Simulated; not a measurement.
# How LiBr (Fm-3m) expands on warming

Wanted: α(T), C_P(T) and B(T) of LiBr in the quasi-harmonic approximation.

Experimental results on record:
- volume expansion coefficient 149.4 1e-6/K and heat capacity C_P per formula unit 48.9 J/mol/K near room temperature (given in “High-Throughput Prediction of Finite-Temperature Properties using the Quasi-Harmonic Approximation”, 2016, arXiv:1603.06924)
- volume expansion coefficient 146.7 1e-6/K near room temperature (given in “Descriptors for thermal expansion in solids”, 2017, arXiv:1701.03966)

Main program and level: unnamed code; DFT PBE, scalar-relativistic, plane waves, PAW, in the first sound run; inputs show where later runs differ.

## Step 1: Starting point

It takes space group Fm-3m (No. 225, cubic). Conventional cell: a = 5.501 Å, b = 5.501 Å, c = 5.501 Å, α = 90.00°, β = 90.00°, γ = 90.00°. Li has 6 Br at 2.75 Å nearest. Nearest to Br lie 6 Li at 2.75 Å. Farther neighbours and most contacts between anions are not listed.

## Step 2: Probe on a coarse mesh

A cheap single point shows whether the cell is a metal or an insulator and how far it is from rest; that sets the k-mesh and the occupations of what follows.

input.yaml

```yaml
crystal:
  lattice:
    - [0.0, 2.75065, 2.75065]
    - [2.75065, 0.0, 2.75065]
    - [2.75065, 2.75065, 0.0]
  atoms:
    - { symbol: Li, position: [0.0, 0.0, 0.0] }
    - { symbol: Br, position: [0.5, 0.5, 0.5] }
kpoints:
  mp_grid: { grid: [6, 6, 6] }
hamiltonian:
  xc: pbe
scf:
  occupations: { method: gaussian, width: 0.1 }
output:
  forces: true
  stress: true
  eigenvalues: true
```

Started as:

```
$ dft run input.yaml --threads 4 --pin off --max-ram 16384MiB --backend cpu --events-out ev --progress --plain --runs-dir out
```

Numbers of over 12 decimals in the logs are rounded to 6 here.

Log:

```text
Engine: dft, x86_64-unknown-linux-gnu
Pseudopotentials: kind: paw
Pseudopotential: Li, paw, valence charge 3, recommended cutoff 420 eV (normal), Li.paw
Pseudopotential: Br, paw, valence charge 7, recommended cutoff 420 eV (normal), Br.paw
Functional definition: PBE
  parameter kappa = 0.804
  parameter beta = 0.066725
  exchange = pbe_x(kappa = kappa, mu = beta*pi^2/3)
  correlation = pbe_c(beta = beta)
Crystal: 2 atoms, lattice volume = 41.623 Å³
Basis set: ecut = 420 eV, 869 PW (Γ), exchange–correlation on 54×54×54 points (8 copies of the dense FFT grid, shifted against one another)
Bands: 9, of which v1, the nominal top of the filled ones, is band 5 counted from 1 (4 counted from 0)
Symmetry: 48 space group operations
Space group: Fm-3m (ITA 225), of the structure as read, at distance tolerance 3.5e-5 Å
k-points: 16 of 216
Non-local potential: Li, projectors of the file, l = 0: 3, l = 1: 2, l = 2: 1
Non-local potential: Br, projectors of the file, l = 0: 2, l = 1: 2, l = 2: 2
PAW form: soft (Blöchl's): semilocal exchange-correlation on the pseudo side does not see the compensation charge
PAW one-centre angular grid: Li, 110 points (default); XC on 64 Gauss nodes
PAW one-centre angular grid: Br, 110 points (default); XC on 64 Gauss nodes
Initial density: superposition of atomic densities (neutral atoms: chi_scale 0, normalization atom), corrected by the library's trained network
Initial wavefunctions: pseudopotential atomic-orbital guess
Functional: x = pbe(κ = 0.804, μ = 0.219515), c = pbe(β = 0.066725)
SCF iter   1: F=—  HF=-2990.959006 eV  |F-HF|=—  |Δ(HF+E_count)|=         —  Δρ=4.08e-4  dr2=1.16e-4  ethr=1.77e-3  ⟨swp⟩=6.9  Hψ=1050  notcnv=0
preconditioner: auto → none  [insulator: Δε(μ)=4.935 eV  Ē_g=12.920 eV  σ=0.100 eV  W_gap=1.00  n_scr=8 (ndim 8)  ℏωp=16.3 eV  f_vac=0.000  D(μ)=0.00/eV (n_scr^D=0)  ε∞_Penn≈2.6]
SCF iter   2: F=—  HF=-2990.959029 eV  |F-HF|=—  |Δ(HF+E_count)|=   2.29e-5  Δρ=1.21e-4  dr2=6.40e-6  ethr=1.16e-6  ⟨swp⟩=2.7  Hψ=357  notcnv=0
SCF iter   3: F=—  HF=-2990.959036 eV  |F-HF|=—  |Δ(HF+E_count)|=   7.58e-6  Δρ=4.09e-5  dr2=2.89e-7  ethr=6.40e-8  ⟨swp⟩=2.3  Hψ=216  notcnv=0
iter 4 did not close the SCF: its close was put off for the readings that it lacked (scf_convergence_deferred on its scf_iter line)
SCF iter   4: F=-2990.959037 eV  HF=-2990.959037 eV  |F-HF|=3.39e-8  |Δ(HF+E_count)|=   2.65e-7  Δρ=8.67e-6  dr2=5.19e-8  ethr=2.89e-9  ⟨swp⟩=2.0  Hψ=224  notcnv=0
iter 5 did not close the SCF: its close was put off for the readings that it lacked (scf_convergence_deferred on its scf_iter line)
SCF iter   5: F=-2990.959037 eV  HF=-2990.959037 eV  |F-HF|=4.55e-10  |Δ(HF+E_count)|=   1.48e-8  Δρ=1.12e-6  dr2=2.72e-10  ethr=5.19e-10  ⟨swp⟩=2.1  Hψ=199  notcnv=0
SCF iter   6: F=-2990.959037 eV  HF=-2990.959037 eV  |F-HF|=9.09e-13  |Δ(HF+E_count)|=  4.64e-10  Δρ=6.18e-8  dr2=8.17e-13  ethr=2.72e-12  ⟨swp⟩=1.2  Hψ=426  notcnv=0
SCF 1 converged in 6 iterations: F = -2990.959037 eV  dr2 = 8.17e-13
  greatest PAW one-centre occupation: 1.000 electrons in one spin orbital (limit 2), on the Li atom at site 0 (counted from 0), in its partial waves of l = 0
SCF converged after 6 iterations
Free energy (F): -2990.959037 eV
Harris-Foulkes:  -2990.959037 eV  (|F-HF|=9.09e-13)
Internal energy: -2990.959037 eV  (E = F + TS)
E sigma→0 (E₀):  -2990.959037 eV
Fermi energy:    4.510066 eV
--- Per-component energies (eV) ---
  E_band       = -102.158990
  E_kinetic    = 155.623514
  E_local      = -312.160309  (includes V_loc(G=0)·N_el)
  E_nonlocal   = 37.109676
  E_hartree    = 79.960889
  E_xc         = -275.942312
  E_vxc        = -118.312262  (∫ρ·V_xc dr)
  E_paw        = -2267.625393  (= ΣΔE_a)
  E_vpaw       = -24.341398  (= ΣTr[D̂ρ^β])
  E_aug_tail   = 0.000004  (compensation charges beyond the density's cutoff)
  E_ewald      = -407.925104
  E_smearing   = -0.000000  (= −TS)
  E_closure    = 0.000000  (closes the sum)
  Σ components = -2990.959037   (vs F -2990.959037, Δ=0.00e0)
--- Forces (eV/Å), atoms counted from 1 ---
  atom   1  Li    -0.00000000     0.00000000    -0.00000000
  atom   2  Br     0.00000000    -0.00000000     0.00000000
  max |Σ_I F_I| component: 1.27e-30 eV/Å
--- Stress (GPa, compression-positive) ---
        0.143056       0.000000      -0.000000
        0.000000       0.143056      -0.000000
        0.000000      -0.000000       0.143056
  P = ⅓ Tr σ = 0.1431 GPa (1.431 kbar)
--- Band table (eV; the first three rows and the last of 16) ---
  k-point 0: bands = ["-42.3474", "-11.3918", "2.0401", "2.0401", "2.0401", "6.9778", "12.5534", "12.5534", "12.5534"]
  k-point 1: bands = ["-42.3471", "-11.2827", "1.1023", "1.9689", "1.9689", "7.7583", "11.6164", "12.0069", "12.0069"]
  k-point 2: bands = ["-42.3466", "-11.0481", "-0.2668", "1.8385", "1.8385", "7.9090", "10.6427", "10.6427", "12.5618"]
  k-point 15: bands = ["-42.3460", "-10.7344", "-0.4892", "0.3570", "0.9022", "9.1889", "10.3585", "11.8255", "12.5863"]
```

Run time: 0.23 s. Hardware: 4 threads of Intel Xeon Platinum 8375C at 2.90GHz (Ice Lake), shared host; peak memory 0.33 GiB; 0.56 s of CPU time.

The column dr2 measures how far the density is from self-consistency, as an energy; F and HF (Harris–Foulkes) agree once it is small.

Numbers from this step:

```
pressure          : 0.1431 GPa
gap on the k-mesh : 4.938 eV
volume per atom   : 20.81 Å³
```

The start is under 0.14 GPa at this level and looks like an insulator or semiconductor on this mesh.

## Step 3: Relaxation

Phonons are second derivatives about a minimum, so cell and atoms are relaxed first, inside the symmetry of the start.

input.yaml, the sections that differ from step 2:

```yaml
kpoints:
  mp_grid: { grid: [8, 8, 8] }
scf:
  occupations: { method: gaussian, width: 0.02 }
output:
  forces: true
  stress: true
  eigenvalues: true
  write_density: true
  write_potential: true
  elf: true
  volumetric_format: npy
relax:
  adjacent_minimum: "off"
  f_tol: 0.005
  max_steps: 80
  cell: { stress_tol: 0.05 }
# crystal, hamiltonian: as in step 2
```

Log:

```text
[...]
Crystal: 2 atoms, lattice volume = 41.623 Å³
Basis set: ecut = 420 eV, 869 PW (Γ), exchange–correlation on 54×54×54 points (8 copies of the dense FFT grid, shifted against one another)
Bands: 9, of which v1, the nominal top of the filled ones, is band 5 counted from 1 (4 counted from 0)
Symmetry: 48 space group operations
[...]
k-points: 29 of 512
[...]
SCF iter   1: F=—  HF=-2990.959296 eV  |F-HF|=—  |Δ(HF+E_count)|=         —  Δρ=3.07e-4  dr2=5.87e-5  ethr=1.77e-3  ⟨swp⟩=7.5  Hψ=1998  notcnv=0
[...]
SCF iter   6: F=-2990.959342 eV  HF=-2990.959342 eV  |F-HF|=1.52e-8  |Δ(HF+E_count)|=   3.40e-7  Δρ=5.58e-6  dr2=2.13e-8  ethr=1.00e-9  ⟨swp⟩=7.2  Hψ=1535  notcnv=0
SCF 1 converged in 6 iterations: F = -2990.959342 eV  dr2 = 2.13e-8
[...]
relax step   1: F+E_penalty+E_count = -2990.95934239 eV  Δ(F+E_penalty+E_count) = +0.000e0 eV  max|allowed force component| = 3.093e-29 eV/Å  Δτ_max = 0.0000 Å  P = +0.137 GPa  Ω = 41.623 Å³  (6 SCF iters, dr2 threshold 1.00e-7 eV, accepted)
Crystal: 2 atoms, lattice volume = 41.839 Å³
[...]
iter 1 solved again at ethr=7.04e-8 eV; its pass at ethr=3.10e-3 eV (dr2=7.04e-6 eV) is discarded
[...]
SCF iter   4: F=-2990.959426 eV  HF=-2990.959426 eV  |F-HF|=8.88e-10  |Δ(HF+E_count)|=   2.17e-9  Δρ=1.58e-6  dr2=8.76e-10  ethr=4.70e-10  ⟨swp⟩=8.8  Hψ=1553  notcnv=0
SCF 2 converged in 4 iterations: F = -2990.959426 eV  dr2 = 8.76e-10
relax step   2: F+E_penalty+E_count = -2990.95942583 eV  Δ(F+E_penalty+E_count) = -8.343e-5 eV  max|allowed force component| = 2.258e-29 eV/Å  Δτ_max = 0.0000 Å  P = +0.003 GPa  Ω = 41.839 Å³  energy of the carried Pulay correction = -1.041e-5 eV  (4 SCF iters, dr2 threshold 4.70e-8 eV, accepted)
[...]
SCF iter   1: F=—  HF=-2990.959410 eV  |F-HF|=—  |Δ(HF+E_count)|=         —  Δρ=3.67e-5  dr2=1.65e-8  ethr=2.90e-5  ⟨swp⟩=2.1  Hψ=2503  notcnv=0
eigensolver tolerance schedule: the retry pair's looser diagonalisation over-reported the residual by 176076.93 of it (diagonalisation noise at an unbounded share of the residual, at the tolerance the schedule requests for it); recorded, not acted on — ethr = c·dr2/N_el stays at c = 1.0e-1
[...]
SCF iter   2: F=—  HF=-2990.959435 eV  |F-HF|=—  |Δ(HF+E_count)|=   2.49e-5  Δρ=1.83e-5  dr2=4.74e-9  ethr=1.65e-10  ⟨swp⟩=4.0  Hψ=638  notcnv=0
[...]
SCF iter   4: F=-2990.959438 eV  HF=-2990.959438 eV  |F-HF|=4.55e-12  |Δ(HF+E_count)|=   5.95e-7  Δρ=1.63e-7  dr2=1.86e-11  ethr=1.00e-12  ⟨swp⟩=5.9  Hψ=1649  notcnv=0
SCF 3 converged in 4 iterations: F = -2990.959438 eV  dr2 = 1.86e-11
relax step   3: F+E_penalty+E_count = -2990.95943763 eV  Δ(F+E_penalty+E_count) = -1.181e-5 eV  max|allowed force component| = 1.719e-29 eV/Å  Δτ_max = 0.0000 Å  P = +0.002 GPa  Ω = 41.839 Å³  stress off target by 2.20e-3 GPa  SCF on the basis re-selected at this cell (its energy is not comparable with the rows above)  (4 SCF iters)
basis re-selected at this cell: Δ(F+E_penalty+E_count) = -1.181e-5 eV, ΔP = -0.000 GPa vs the last step (what re-selecting the basis moved, of the pressure what is left beyond the Pulay correction that the steps carried, after the strain that the cell walked since its last selection, with what the two solves' SCF thresholds leave and, on support functions, any second-order correction that the steps lacked; it is no m [...]
SCF converged after 4 iterations
Free energy (F): -2990.959438 eV
[...]
Internal energy: -2990.959438 eV  (E = F + TS)
E sigma→0 (E₀):  -2990.959438 eV
Fermi energy:    4.452565 eV
[...]
--- Stress (GPa, compression-positive) ---
        0.002202      -0.000000      -0.000000
       -0.000000       0.002202      -0.000000
       -0.000000      -0.000000       0.002202
  P = ⅓ Tr σ = 0.0022 GPa (0.022 kbar)
--- Band table (eV; the first three rows and the last of 29) ---
[...]
--- Relaxed structure (2 steps of the walk, 2 accepted, 1 SCFs on fresh bases) ---
  F+E_penalty+E_count = -2990.95943763 eV   max|allowed force component| = 1.719e-29 eV/Å   (the final SCF, on the basis selected at the relaxed cell)
  cell:  # Å, volume = 41.8394 Å³
    - [0, 2.755404, 2.755404]
    - [2.755404, 0, 2.755404]
    - [2.755404, 2.755404, 0]
  atoms:
    - { symbol: Li, position: [0, 0, 0] }
    - { symbol: Br, position: [0.500000, 0.500000, 0.500000] }
```

It took 0.8 s on 4 threads; peak memory 0.38 GiB; 2.4 s of CPU time.

Relaxation path:

```csv
step,energy less that of the first step (eV),largest force component (eV/Å),pressure (GPa),volume (Å³)
1,0.0000,0.0000,0.14,41.62
2,-0.0001,0.0000,0.00,41.84
3*,-0.0001,0.0000,0.00,41.84
```

Relaxation steps marked * repeat the geometry before them on a plane-wave basis chosen anew for their cell, so energy and pressure can jump there.

Forces are held to the 48 operations that the run works with; a distortion that breaks them can't arise in this run.

```csv
"conventional cell, symmetrised",before,after,change
a (Å),5.501,5.511,+0.2 %
b (Å),5.501,5.511,+0.2 %
c (Å),5.501,5.511,+0.2 %
volume (Å³/atom),20.81,20.92,+0.5 %
```

Final coordinates:

```xyz
2
Lattice="0.0000 2.7554 2.7554 2.7554 0.0000 2.7554 2.7554 2.7554 0.0000" Properties=species:S:1:pos:R:3 pbc="T T T"
Li    0.0000    0.0000    0.0000
Br    2.7554    2.7554    2.7554
```

Numbers from this step:

```yaml
pressure: 0.002202 GPa
gap_on_the_k_mesh: 4.915 eV
volume_per_atom: 20.92 Å³
```

Electrostatic potential energy in the ac plane of the conventional cell at fractional y = 0.000, with atoms of Li and Br within 0.2 Å of it. With pseudopotentials it is smooth inside the atoms' cores, unlike the true potential.

Ten even steps from '0' (-72 eV) to '9' (7 eV), each cell a mean:
```
579996100489986
789998534799998
999999988999999
999999999999999
899999999999998
368999888999974
027999756899840
016998645899830
138999767899951
689999989999986
999999999999999
999999999999999
999999867899999
689998312699987
469996100389975
```
Columns run along a (5.5 Å; values clipped at the 3rd and 97th percentile), rows up along c (5.5 Å), edges of the conventional cell, whose origin can differ from the input's. Atoms in or near the plane, at fractional coordinates: Li at (0.00, 0.00), Li at (0.50, 0.50), Br at (0.50, 0.00), Br at (0.00, 0.50).

Valence density in the ac plane of the conventional cell at fractional y = 0.000, with atoms of Li and Br within 0.2 Å of it. It is the smooth field of the valence electrons, not physical close to the nuclei.

Ten steps, logarithmic in the rise over the least value, from '_' (0.0 e/Å³) to '@' (7.1 e/Å³), each cell a mean:
```
%%++__..--++++==++++==::__::%%
--..____::==++++++++--..____::
________..::======--::________
::....____..::::::..______..::
====::..________________::--==
++++==::____..--::____..--++++
==++++--..__++%%##::__::==++++
--++++--....##@@%%--__::==++==
++++++--..__--##++..__::==++++
++++--..______..______..::==++
----::______......______..::--
....______..------::..______..
________::--++++++==::..______
**--__..--++++++++++==..__..++
@@**__..--++++--==++==::__--%%
```
Columns run along a (5.5 Å), rows up along c (5.5 Å), edges of the conventional cell, whose origin can differ from the input's. Atoms in or near the plane, at fractional coordinates: Li at (0.00, 0.00), Li at (0.50, 0.50), Br at (0.50, 0.00), Br at (0.00, 0.50).

ELF in the ac plane of the conventional cell at fractional y = 0.000, with atoms of Li and Br within 0.2 Å of it. It is the smooth field of the valence electrons, not physical close to the nuclei.

Ten even steps from '0' (0.33 × 1e-1) to '9' (9.80 × 1e-1), each cell a mean:
```
940488402786118
200268867874001
110037888751001
653003676410146
886300111001578
788620011004787
158730497116872
048840699117860
378730264016884
887510000003788
875101343200368
431015787630024
000157888863000
520378745885104
950488301786129
```
Columns run along a (5.5 Å), rows up along c (5.5 Å), edges of the conventional cell, whose origin can differ from the input's. Atoms in or near the plane, at fractional coordinates: Li at (0.00, 0.00), Li at (0.50, 0.50), Br at (0.50, 0.00), Br at (0.00, 0.50).

## Step 4: Relaxing to small residual forces and stress

The relaxation is repeated with tighter thresholds on force and stress, since phonons are sensitive to what is left; a change of mesh or smearing in the input moves the cell too.

input.yaml

```yaml
crystal:
  lattice:
    - [0.0, 2.7554039701, 2.7554039701]
    - [2.7554039701, 0.0, 2.7554039701]
    - [2.7554039701, 2.7554039701, 0.0]
  atoms:
    - { symbol: Li, position: [0.0, 0.0, 0.0] }
    - { symbol: Br, position: [0.5, 0.5, 0.5] }
kpoints:
  mp_grid: { grid: [8, 8, 8] }
hamiltonian:
  xc: pbe
scf:
  occupations: { method: fixed }
output:
  forces: true
  stress: true
  eigenvalues: true
relax:
  adjacent_minimum: "off"
  f_tol: 0.001
  max_steps: 60
  cell: { stress_tol: 0.01 }
```

Log:

```text
[...]
Crystal: 2 atoms, lattice volume = 41.839 Å³
Basis set: ecut = 420 eV, 869 PW (Γ), exchange–correlation on 54×54×54 points (8 copies of the dense FFT grid, shifted against one another)
Bands: 9, of which v1, the nominal top of the filled ones, is band 5 counted from 1 (4 counted from 0)
Symmetry: 48 space group operations
[...]
k-points: 29 of 512
[...]
P = ⅓ Tr σ = 0.0022 GPa (0.022 kbar)
--- Band table (eV; the first three rows and the last of 29) ---
[...]
--- Relaxed structure (1 steps of the walk, 1 accepted, 1 SCFs on fresh bases) ---
[...]
cell:  # Å, volume = 41.8394 Å³
    - [0.0, 2.7554039701, 2.7554039701]
    - [2.7554039701, 0.0, 2.7554039701]
    - [2.7554039701, 2.7554039701, 0.0]
  atoms:
    - { symbol: Li, position: [0.0, 0.0, 0.0] }
    - { symbol: Br, position: [0.5, 0.5, 0.5] }
[key lines of the parts left out:]
SCF converged after 8 iterations
Free energy (F): -2990.959438 eV
Fermi energy:    1.994796 eV
```

Elapsed: 0.58 s, on 4 threads; peak memory 0.36 GiB; 1.7 s of CPU time.

Little changed from the start: no atom moved by 0.005 Å and no cell edge by 0.1 %.

This step gave:

| Quantity | Value |
| --- | --- |
| pressure | 0.002198 GPa |

The residual pressure is 0.0022 GPa, small enough for phonons.

(Continued in part 2 of 2.)

[Logs are printed without paths, hosts, clocks, repeated set-up lines and the standing remarks that a program may print on its own settings, such as how far it seeks lower states.]

[Hosts, paths, dates, database ids (printed as entryN), source tags and the programs' standing remarks are cut or masked in the printed files.]

[A step with changed settings may run another functional than the one named; its input shows which.]
